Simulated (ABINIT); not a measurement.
Planning a run of ABINIT 10.8.3 on PbI2 (P-3m1). The input:

```
acell 3*1.0 Angstrom
rprim 
  4.554999999978 0.000000000005 0.000000000000
  -2.277499999993 3.944745714217 0.000000000000
  0.000000000000 0.000000000000 6.977000000000
ntypat 2
znucl 82 53
natom 3
typat 1 2 2
xred 
  0.000000000000 0.000000000000 0.000000000000
  0.333333333333 0.666666666667 0.265000000000
  0.666666666667 0.333333333333 0.735000000000
pp_dirpath "pseudos"
pseudos "Pb.upf, I.upf"
ecut 34
ngkpt 3 3 2
nshiftk 1
shiftk 0 0 0
kptopt 1
chksymbreak 0
istwfk *1
occopt 1
irdwfk 1
optdriver 4
nband 113
gwcalctyp 0
ecutsigx 34
symsigma 0
nkptgw 2
kptgw 
  0.0000000000 0.0000000000 0.5000000000
  0.0000000000 0.0000000000 0.0000000000
bdgw 
  34 39
  34 39
ecuteps 4
irdscr 1
ppmodel 1
indata_prefix "in"
outdata_prefix "out"
tmpdata_prefix "tmp"
```

```sh
OMP_NUM_THREADS=1 mpirun -n 4 abinit run.abi > log
```

Q: How long will it take on 4 MPI ranks of Intel Xeon Platinum 8488C (Sapphire Rapids), shared host, and how much memory?

It took 35 s; on shared hardware allow 18 s to 70 s. Peak host memory was 1.2 GiB.

[Paths, hosts, dates, memory and timing lines, banners, echoed tables and standing remarks are left out of the program output.]

[Logs are printed without paths, hosts, clocks, repeated set-up lines and the standing remarks that a program may print on its own settings, such as how far it seeks lower states.]

[Runs of the session that timed out or met a known fault of the program may be left out.]

[Hosts, paths, dates, database ids (printed as entryN), source tags and the programs' standing remarks are cut or masked in the printed files.]

[G0W0 gaps are taken among the corrected bands and points alone; a level outside them can change the order at an edge.]

[Where the unnamed code stands beside ABINIT at settings called matched, ABINIT's density can come from a denser mesh and the files from another edition; pairs whose starting gaps differed by over 0.03 eV were left out, so agreement reads better than it is.]
